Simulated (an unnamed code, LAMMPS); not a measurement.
# A vacancy of Ba at several sites of glassy 38BaO-62TiO2 (mol %) (110 atoms)

At which site of glassy 38BaO-62TiO2 (mol %) (110 atoms) does a vacancy of Ba cost least, and what about the site decides it?

Main program and level: unnamed code; Kohn-Sham DFT, PBE, PAW (set soft_2), plane waves.

## (1) Set-up

The cell holds 110 atoms: 16 Ba, 26 Ti and 68 O. Cell: a = 11.891 Å, b = 11.891 Å, c = 11.891 Å, α = 90.0°, β = 90.0°, γ = 90.0°. 110 atoms (16 Ba, 26 Ti, 68 O) placed at random at 4.67 g/cm³, melted at 4000 K for 10 ps at fixed volume with the Morse and Coulomb pair potential with partial charges (Pedone, Malavasi, Menziani, Cormack and Segre, J. Phys. Chem. B 110, 11780 (2006)). Quenched from 4000 K to 300 K at 20 K/ps and fixed volume, held 10 ps at zero pressure, then minimised at fixed cell.

What the set-up can't give: The quench rate of 20 K/ps is many orders above laboratory rates, so the cell is likely richer in defects and strain than a real sample. The network of bonds at the start is that of the classical potential that made the cell, and needn't be the one that DFT or experiment would give. Sampling is at Γ alone, for a cell whose shortest periodic width is 12 Å. No spin–orbit coupling is included, so levels derived from the heavy atoms are approximate.

## (2) Single point at the start

A single point comes first, to see the forces before anything moves.

The input, input.yaml:

```yaml
crystal:
  lattice:
    - [11.89054, 0.0, 0.0]
    - [0.0, 11.89054, 0.0]
    - [0.0, 0.0, 11.89054]
  atoms:
    - { symbol: Ba, position: [0.10246, 0.82659, 0.66328] }
    - { symbol: Ba, position: [0.30773, 0.54684, 0.6124] }
    - { symbol: Ba, position: [0.65959, 0.16516, 0.65676] }
    - { symbol: Ba, position: [0.45796, 0.59228, 0.00658] }
    - { symbol: Ba, position: [0.05826, 0.25891, 0.43918] }
    - { symbol: Ba, position: [0.27557, 0.32159, 0.98473] }
    - { symbol: Ba, position: [0.50957, 0.31842, 0.23838] }
    - { symbol: Ba, position: [0.97604, 0.5639, 0.1647] }
    - { symbol: Ba, position: [0.53539, 0.84161, 0.56502] }
    - { symbol: Ba, position: [0.37687, 0.78548, 0.30531] }
    - { symbol: Ba, position: [0.71347, 0.85752, 0.16704] }
    - { symbol: Ba, position: [0.88772, 0.4209, 0.75897] }
    - { symbol: Ba, position: [0.24683, 0.45864, 0.24432] }
    - { symbol: Ba, position: [0.49715, 0.09611, 0.04782] }
    - { symbol: Ba, position: [0.60516, 0.54415, 0.67059] }
    - { symbol: Ba, position: [0.30712, 0.80616, 0.85699] }
    - { symbol: Ti, position: [0.01835, 0.55212, 0.51025] }
    - { symbol: Ti, position: [0.97013, 0.09502, 0.68306] }
    - { symbol: Ti, position: [0.60233, 0.83465, 0.84169] }
    - { symbol: Ti, position: [0.50957, 0.33877, 0.82733] }
    - { symbol: Ti, position: [0.56185, 0.57078, 0.358] }
    - { symbol: Ti, position: [0.76857, 0.39202, 0.45392] }
    - { symbol: Ti, position: [0.77599, 0.04559, 0.91234] }
    - { symbol: Ti, position: [0.8393, 0.75262, 0.69027] }
    - { symbol: Ti, position: [0.40588, 0.2689, 0.53352] }
    - { symbol: Ti, position: [0.27406, 0.10236, 0.26511] }
    - { symbol: Ti, position: [0.39133, 0.06992, 0.76967] }
    - { symbol: Ti, position: [0.79897, 0.70716, 0.41572] }
    - { symbol: Ti, position: [0.08252, 0.75841, 0.36661] }
    - { symbol: Ti, position: [0.14839, 0.31966, 0.70881] }
    - { symbol: Ti, position: [0.1619, 0.06862, 0.89495] }
    - { symbol: Ti, position: [0.72803, 0.33533, 0.98893] }
    - { symbol: Ti, position: [0.25871, 0.03125, 0.55179] }
    - { symbol: Ti, position: [0.825, 0.98129, 0.47332] }
    - { symbol: Ti, position: [0.9934, 0.25268, 0.05661] }
    - { symbol: Ti, position: [0.01138, 0.00529, 0.26757] }
    - { symbol: Ti, position: [0.78999, 0.19436, 0.24124] }
    - { symbol: Ti, position: [0.12021, 0.5603, 0.90002] }
    - { symbol: Ti, position: [0.56164, 0.05646, 0.36314] }
    - { symbol: Ti, position: [0.96865, 0.83703, 0.98075] }
    - { symbol: Ti, position: [0.1883, 0.83826, 0.1073] }
    - { symbol: Ti, position: [0.79197, 0.63064, 0.94116] }
    - { symbol: O, position: [0.93442, 0.79993, 0.82717] }
    - { symbol: O, position: [0.72485, 0.30662, 0.14586] }
    - { symbol: O, position: [0.0751, 0.44698, 0.607] }
    - { symbol: O, position: [0.78672, 0.62892, 0.78821] }
    - { symbol: O, position: [0.09351, 0.16835, 0.98752] }
    - { symbol: O, position: [0.14486, 0.937, 0.97904] }
    - { symbol: O, position: [0.65606, 0.94974, 0.93742] }
    - { symbol: O, position: [0.96998, 0.5596, 0.92526] }
    - { symbol: O, position: [0.50216, 0.73458, 0.78088] }
    - { symbol: O, position: [0.68809, 0.65349, 0.32528] }
    - { symbol: O, position: [0.90757, 0.16986, 0.15001] }
    - { symbol: O, position: [0.3307, 0.78981, 0.0727] }
    - { symbol: O, position: [0.70982, 0.16961, 0.96698] }
    - { symbol: O, position: [0.11021, 0.05921, 0.57834] }
    - { symbol: O, position: [0.00798, 0.90012, 0.16031] }
    - { symbol: O, position: [0.50836, 0.33807, 0.99522] }
    - { symbol: O, position: [0.38844, 0.11855, 0.61468] }
    - { symbol: O, position: [0.2408, 0.96054, 0.19909] }
    - { symbol: O, position: [0.10979, 0.11666, 0.26914] }
    - { symbol: O, position: [0.47427, 0.55863, 0.23976] }
    - { symbol: O, position: [0.86, 0.73102, 0.03665] }
    - { symbol: O, position: [0.88074, 0.05179, 0.33282] }
    - { symbol: O, position: [0.503, 0.96082, 0.77671] }
    - { symbol: O, position: [0.8828, 0.8784, 0.58936] }
    - { symbol: O, position: [0.79661, 0.85465, 0.38704] }
    - { symbol: O, position: [0.66109, 0.35782, 0.84109] }
    - { symbol: O, position: [0.16301, 0.73875, 0.24302] }
    - { symbol: O, position: [0.6745, 0.02407, 0.48129] }
    - { symbol: O, position: [0.65305, 0.72127, 0.94803] }
    - { symbol: O, position: [0.88453, 0.30928, 0.96679] }
    - { symbol: O, position: [0.13223, 0.67718, 0.48238] }
    - { symbol: O, position: [0.30336, 0.89961, 0.49385] }
    - { symbol: O, position: [0.64015, 0.44865, 0.39946] }
    - { symbol: O, position: [0.13546, 0.41853, 0.82614] }
    - { symbol: O, position: [0.87834, 0.96378, 0.98304] }
    - { symbol: O, position: [0.21947, 0.53753, 0.01155] }
    [... 26 atom lines left out ...]
    - { symbol: O, position: [0.52036, 0.18745, 0.44485] }
    - { symbol: O, position: [0.27272, 0.12035, 0.42273] }
    - { symbol: O, position: [0.86797, 0.50453, 0.46357] }
    - { symbol: O, position: [0.4336, 0.07533, 0.26868] }
    - { symbol: O, position: [0.83487, 0.0873, 0.78113] }
    - { symbol: O, position: [0.302, 0.22868, 0.18321] }
kpoints:
  mp_grid: { grid: [1, 1, 1] }
hamiltonian:
  xc: pbe
scf:
  occupations: { method: gaussian, width: 0.05 }
output:
  forces: true
```

Run with:

```
$ dft run input.yaml --threads 4 --pin off --max-ram 8192MiB --backend cpu --events-out ev --progress --plain --runs-dir out
```

Numbers of over 12 decimals in the logs are rounded to 6 here.

The log of the run:

```text
[...]
Pseudopotentials: kind: paw
Pseudopotential: Ba, paw, valence charge 10, recommended cutoff 420 eV (normal), Ba.paw
Pseudopotential: Ti, paw, valence charge 12, recommended cutoff 420 eV (normal), Ti.paw
Pseudopotential: O, paw, valence charge 6, recommended cutoff 420 eV (normal), O.paw
[... 5 lines on functional and potentials left out ...]
Crystal: 110 atoms, lattice volume = 1681.143 Å³
Basis set: ecut = 420 eV, 32795 PW (Γ), exchange–correlation on 160×160×160 points (8 copies of the dense FFT grid, shifted against one another)
Bands: 550, of which v1, the nominal top of the filled ones, is band 440 counted from 1 (439 counted from 0)
Symmetry: 1 space group operations
Space group: P1 (ITA 1), of the structure as read, at distance tolerance 1.2e-4 Å
k-points: 1
[... 7 lines on functional and potentials left out ...]
Initial density: superposition of atomic densities (neutral atoms: chi_scale 0, normalization atom), corrected by the library's trained network
Initial wavefunctions: pseudopotential atomic-orbital guess
[...]
SCF iter   1: F=—  HF=-198924.294007 eV  |F-HF|=—  |Δ(HF+E_count)|=         —  Δρ=3.81e-3  dr2=2.68e-1  ethr=1.77e-3  ⟨swp⟩=6.0  Hψ=2408  notcnv=0  defer=37
preconditioner: auto → Resta (q_TF=auto, 2.449 Å⁻¹)  ε∞=5.5  [insulator: Δε(μ)=2.425 eV  Ē_g=10.769 eV  σ=0.050 eV  W_gap=1.00  n_scr=436 (ndim 8)  ℏωp=22.9 eV  f_vac=0.064  D(μ)=0.00/eV (n_scr^D=0)  ε∞_Penn≈5.5]
SCF iter   2: F=—  HF=-198924.279638 eV  |F-HF|=—  |Δ(HF+E_count)|=   1.44e-2  Δρ=2.22e-3  dr2=6.52e-2  ethr=3.05e-5  ⟨swp⟩=2.0  Hψ=895  notcnv=0  defer=103
SCF iter   3: F=—  HF=-198924.276970 eV  |F-HF|=—  |Δ(HF+E_count)|=   2.67e-3  Δρ=1.06e-3  dr2=2.42e-2  ethr=7.41e-6  ⟨swp⟩=2.0  Hψ=894  notcnv=0  defer=63
automatic band count: iteration 3 solves 510 bands in place of 550: the levels show a gap, and the empty bands left out lie too high to hold charge; the band table lists the bands solved (type scf.n_extra_bands for more)
SCF iter   4: F=—  HF=-198924.277552 eV  |F-HF|=—  |Δ(HF+E_count)|=   5.81e-4  Δρ=3.86e-4  dr2=3.81e-3  ethr=2.75e-6  ⟨swp⟩=2.0  Hψ=669  notcnv=0  defer=63
SCF iter   5: F=—  HF=-198924.277419 eV  |F-HF|=—  |Δ(HF+E_count)|=   1.33e-4  Δρ=2.01e-4  dr2=7.92e-4  ethr=4.33e-7  ⟨swp⟩=2.0  Hψ=809  notcnv=0  defer=63
[...]
SCF iter  11: F=—  HF=-198924.277501 eV  |F-HF|=—  |Δ(HF+E_count)|=   2.57e-7  Δρ=3.75e-6  dr2=2.97e-7  ethr=1.49e-10  ⟨swp⟩=2.0  Hψ=887  notcnv=0  defer=63
SCF iter  12: F=-198924.277501 eV  HF=-198924.277501 eV  |F-HF|=2.35e-8  |Δ(HF+E_count)|=   7.88e-8  Δρ=1.55e-6  dr2=5.62e-8  ethr=1.14e-11  ⟨swp⟩=4.0  Hψ=1830  notcnv=0
SCF 1 converged in 12 iterations: F = -198924.277501 eV  dr2 = 5.62e-8
[...]
SCF converged after 12 iterations
Free energy (F): -198924.277501 eV
Harris-Foulkes:  -198924.277501 eV  (|F-HF|=2.35e-8)
Internal energy: -198924.277501 eV  (E = F + TS)
E sigma→0 (E₀):  -198924.277501 eV
Fermi energy:    8.615365 eV
--- Per-component energies (eV) ---
[...]
Σ components = -198924.277501   (vs F -198924.277501, Δ=0.00e0)
--- Forces (eV/Å), atoms counted from 1 ---
  atom   1  Ba    -0.81934677     0.29491282    -0.47857360
  atom   2  Ba    -0.70472259    -0.98962717     0.05645576
  atom   3  Ba    -0.17687010    -0.00727009    -0.53102261
  atom   4  Ba     0.48274310    -0.32718780    -0.47326461
[...]
atom 110  O      0.24362690     1.25261620    -0.45569973
  max |Σ_I F_I| component: 7.49e-5 eV/Å
```

Wall time 31 s (4 threads of Arm Neoverse V2, shared host); peak memory 2.6 GiB; 2 min of CPU time.

The r.m.s. force at the start is 0.75 eV/Å.

## (3) Relaxation

With the cell held, the atoms are moved downhill towards a nearby minimum.

The input, input.yaml:

```yaml
crystal:
  lattice:
    - [11.89054, 0.0, 0.0]
    - [0.0, 11.89054, 0.0]
    - [0.0, 0.0, 11.89054]
  atoms:
    [... the 110 atom lines of step 2 ...]
kpoints:
  mp_grid: { grid: [1, 1, 1] }
hamiltonian:
  xc: pbe
scf:
  occupations: { method: gaussian, width: 0.05 }
output:
  forces: true
relax:
  f_tol: 0.05
  max_steps: 120
```

The log of the run:

```text
[...]
Crystal: 110 atoms, lattice volume = 1681.143 Å³
Basis set: ecut = 420 eV, 32795 PW (Γ), exchange–correlation on 160×160×160 points (8 copies of the dense FFT grid, shifted against one another)
Bands: 550, of which v1, the nominal top of the filled ones, is band 440 counted from 1 (439 counted from 0)
Symmetry: 1 space group operations
[...]
k-points: 1
[...]
SCF iter   1: F=—  HF=-198924.294007 eV  |F-HF|=—  |Δ(HF+E_count)|=         —  Δρ=3.81e-3  dr2=2.68e-1  ethr=1.77e-3  ⟨swp⟩=6.0  Hψ=2408  notcnv=0  defer=37
[...]
SCF iter   6: F=—  HF=-198924.277455 eV  |F-HF|=—  |Δ(HF+E_count)|=   1.23e-4  Δρ=1.24e-4  dr2=3.01e-4  ethr=9.14e-8  ⟨swp⟩=2.0  Hψ=740  notcnv=0  defer=103
SCF iter   7: F=-198924.277475 eV  HF=-198924.277482 eV  |F-HF|=7.42e-6  |Δ(HF+E_count)|=   2.72e-5  Δρ=4.88e-5  dr2=5.17e-5  ethr=7.10e-9  ⟨swp⟩=3.0  Hψ=1889  notcnv=0
SCF 1 converged in 7 iterations: F = -198924.277475 eV  dr2 = 5.17e-5
[...]
relax step   1: F+E_penalty+E_count = -198924.27747487 eV  Δ(F+E_penalty+E_count) = +0.000e0 eV  max|allowed force component| = 1.846e0 eV/Å  Δτ_max = 0.0000 Å  (7 SCF iters, dr2 threshold 6.25e-5 eV, accepted)
[...]
relax step   2: F+E_penalty+E_count = -198928.43391294 eV  Δ(F+E_penalty+E_count) = -4.156e0 eV  max|allowed force component| = 1.363e0 eV/Å  Δτ_max = 0.1950 Å  (9 SCF iters, dr2 threshold 1.00e-4 eV, accepted)
[...]
relax step   3: F+E_penalty+E_count = -198929.77036691 eV  Δ(F+E_penalty+E_count) = -1.336e0 eV  max|allowed force component| = 9.056e-1 eV/Å  Δτ_max = 0.1590 Å  (8 SCF iters, dr2 threshold 1.00e-4 eV, accepted)
relax step   4: F+E_penalty+E_count = -198930.85028590 eV  Δ(F+E_penalty+E_count) = -1.080e0 eV  max|allowed force component| = 5.812e-1 eV/Å  Δτ_max = 0.2000 Å  (9 SCF iters, dr2 threshold 1.00e-4 eV, accepted)
relax step   5: F+E_penalty+E_count = -198931.39794854 eV  Δ(F+E_penalty+E_count) = -5.477e-1 eV  max|allowed force component| = 4.160e-1 eV/Å  Δτ_max = 0.1948 Å  (8 SCF iters, dr2 threshold 1.00e-4 eV, accepted)
relax step   6: F+E_penalty+E_count = -198931.84739982 eV  Δ(F+E_penalty+E_count) = -4.495e-1 eV  max|allowed force component| = 4.092e-1 eV/Å  Δτ_max = 0.2000 Å  (8 SCF iters, dr2 threshold 7.13e-5 eV, accepted)
relax step   7: F+E_penalty+E_count = -198932.01460153 eV  Δ(F+E_penalty+E_count) = -1.672e-1 eV  max|allowed force component| = 3.517e-1 eV/Å  Δτ_max = 0.1814 Å  (8 SCF iters, dr2 threshold 8.58e-5 eV, accepted)
relax step   8: F+E_penalty+E_count = -198932.11352851 eV  Δ(F+E_penalty+E_count) = -9.893e-2 eV  max|allowed force component| = 2.449e-1 eV/Å  Δτ_max = 0.0660 Å  (7 SCF iters, dr2 threshold 9.14e-5 eV, accepted)
relax step   9: F+E_penalty+E_count = -198932.24591730 eV  Δ(F+E_penalty+E_count) = -1.324e-1 eV  max|allowed force component| = 2.200e-1 eV/Å  Δτ_max = 0.2000 Å  (8 SCF iters, dr2 threshold 2.91e-5 eV, accepted)
relax step  10: F+E_penalty+E_count = -198932.35520732 eV  Δ(F+E_penalty+E_count) = -1.093e-1 eV  max|allowed force component| = 1.788e-1 eV/Å  Δτ_max = 0.1953 Å  (8 SCF iters, dr2 threshold 2.35e-5 eV, accepted)
relax step  11: F+E_penalty+E_count = -198932.42359695 eV  Δ(F+E_penalty+E_count) = -6.839e-2 eV  max|allowed force component| = 1.934e-1 eV/Å  Δτ_max = 0.1933 Å  (8 SCF iters, dr2 threshold 2.11e-5 eV, accepted)
relax step  12: F+E_penalty+E_count = -198932.48332694 eV  Δ(F+E_penalty+E_count) = -5.973e-2 eV  max|allowed force component| = 2.312e-1 eV/Å  Δτ_max = 0.1938 Å  (8 SCF iters, dr2 threshold 2.47e-5 eV, accepted)
relax step  13: F+E_penalty+E_count = -198932.55169083 eV  Δ(F+E_penalty+E_count) = -6.836e-2 eV  max|allowed force component| = 2.687e-1 eV/Å  Δτ_max = 0.1950 Å  (8 SCF iters, dr2 threshold 5.34e-5 eV, accepted)
relax step  14: F+E_penalty+E_count = -198932.59666158 eV  Δ(F+E_penalty+E_count) = -4.497e-2 eV  max|allowed force component| = 3.059e-1 eV/Å  Δτ_max = 0.1601 Å  (7 SCF iters, dr2 threshold 7.22e-5 eV, accepted)
relax step  15: F+E_penalty+E_count = -198932.64617654 eV  Δ(F+E_penalty+E_count) = -4.951e-2 eV  max|allowed force component| = 2.215e-1 eV/Å  Δτ_max = 0.0440 Å  (6 SCF iters, dr2 threshold 9.36e-5 eV, accepted)
relax step  16: F+E_penalty+E_count = -198932.59174515 eV  Δ(F+E_penalty+E_count) = +5.443e-2 eV  max|allowed force component| = 8.895e-1 eV/Å  Δτ_max = 0.2000 Å  (9 SCF iters, dr2 threshold 2.57e-5 eV, rejected (line search))
relax step  17: F+E_penalty+E_count = -198932.72083600 eV  Δ(F+E_penalty+E_count) = -7.466e-2 eV  max|allowed force component| = 1.435e-1 eV/Å  Δτ_max = 0.0969 Å  (12 SCF iters, accepted)
relax step  18: F+E_penalty+E_count = -198932.69515396 eV  Δ(F+E_penalty+E_count) = +2.568e-2 eV  max|allowed force component| = 5.395e-1 eV/Å  Δτ_max = 0.1000 Å  (9 SCF iters, dr2 threshold 8.64e-6 eV, rejected (line search))
relax step  19: F+E_penalty+E_count = -198932.74243841 eV  Δ(F+E_penalty+E_count) = -2.160e-2 eV  max|allowed force component| = 9.893e-2 eV/Å  Δτ_max = 0.0488 Å  (12 SCF iters, accepted)
relax step  20: F+E_penalty+E_count = -198932.75604193 eV  Δ(F+E_penalty+E_count) = -1.360e-2 eV  max|allowed force component| = 4.920e-2 eV/Å  Δτ_max = 0.0500 Å  (8 SCF iters, dr2 threshold 4.11e-6 eV, accepted)
relax step  21: F+E_penalty+E_count = -198932.75604394 eV  Δ(F+E_penalty+E_count) = -2.012e-6 eV  max|allowed force component| = 4.926e-2 eV/Å  Δτ_max = 0.0000 Å  (5 SCF iters, accepted)
relax step  22: F+E_penalty+E_count = -198932.76331175 eV  Δ(F+E_penalty+E_count) = -7.268e-3 eV  max|allowed force component| = 7.120e-2 eV/Å  Δτ_max = 0.0568 Å  (11 SCF iters, accepted)
relax step  23: F+E_penalty+E_count = -198932.76797795 eV  Δ(F+E_penalty+E_count) = -4.666e-3 eV  max|allowed force component| = 4.748e-2 eV/Å  Δτ_max = 0.0247 Å  (7 SCF iters, dr2 threshold 5.07e-6 eV, accepted)
[...]
relax step  24: F+E_penalty+E_count = -198932.76798088 eV  Δ(F+E_penalty+E_count) = -2.932e-6 eV  max|allowed force component| = 4.741e-2 eV/Å  Δτ_max = 0.0000 Å  (5 SCF iters, accepted)
SCF converged after 5 iterations
Free energy (F): -198932.767981 eV
[...]
Internal energy: -198932.767981 eV  (E = F + TS)
E sigma→0 (E₀):  -198932.767981 eV
Fermi energy:    8.321119 eV
[...]
Σ components = -198932.767981   (vs F -198932.767981, Δ=0.00e0)
--- Forces (eV/Å), atoms counted from 1 ---
  atom   1  Ba     0.00023830     0.02254761    -0.00081870
  atom   2  Ba     0.02156548    -0.01664970     0.01188688
  atom   3  Ba    -0.00788400     0.01067942     0.00231588
  atom   4  Ba    -0.00149832    -0.00538311     0.02024041
[...]
atom 110  O     -0.00387651    -0.01354661    -0.00567855
  max |Σ_I F_I| component: 6.25e-5 eV/Å
--- Relaxed structure (24 steps of the walk, 22 accepted, 0 SCFs on fresh bases) ---
  F+E_penalty+E_count = -198932.76798088 eV   max|allowed force component| = 4.741e-2 eV/Å
  atoms:
    - { symbol: Ba, position: [0.095754, 0.833494, 0.623736] }
    - { symbol: Ba, position: [0.251841, 0.517275, 0.623747] }
    - { symbol: Ba, position: [0.642074, 0.183867, 0.639163] }
    - { symbol: Ba, position: [0.524009, 0.584905, 0.0087394] }
[...]
- { symbol: O, position: [0.305836, 0.246932, 0.186502] }
```

Elapsed: 9.3 min, on 4 threads; peak memory 2.6 GiB.

The relaxation converged after 24 steps, 8.49 eV below its start, with a largest force component of 0.047 eV/Å.

(Part 1 of 3 ends here.)

[Logs are printed without paths, hosts, clocks, repeated set-up lines and the standing remarks that a program may print on its own settings, such as how far it seeks lower states.]

[Hosts, paths, dates, database ids (printed as entryN), source tags and the programs' standing remarks are cut or masked in the printed files.]
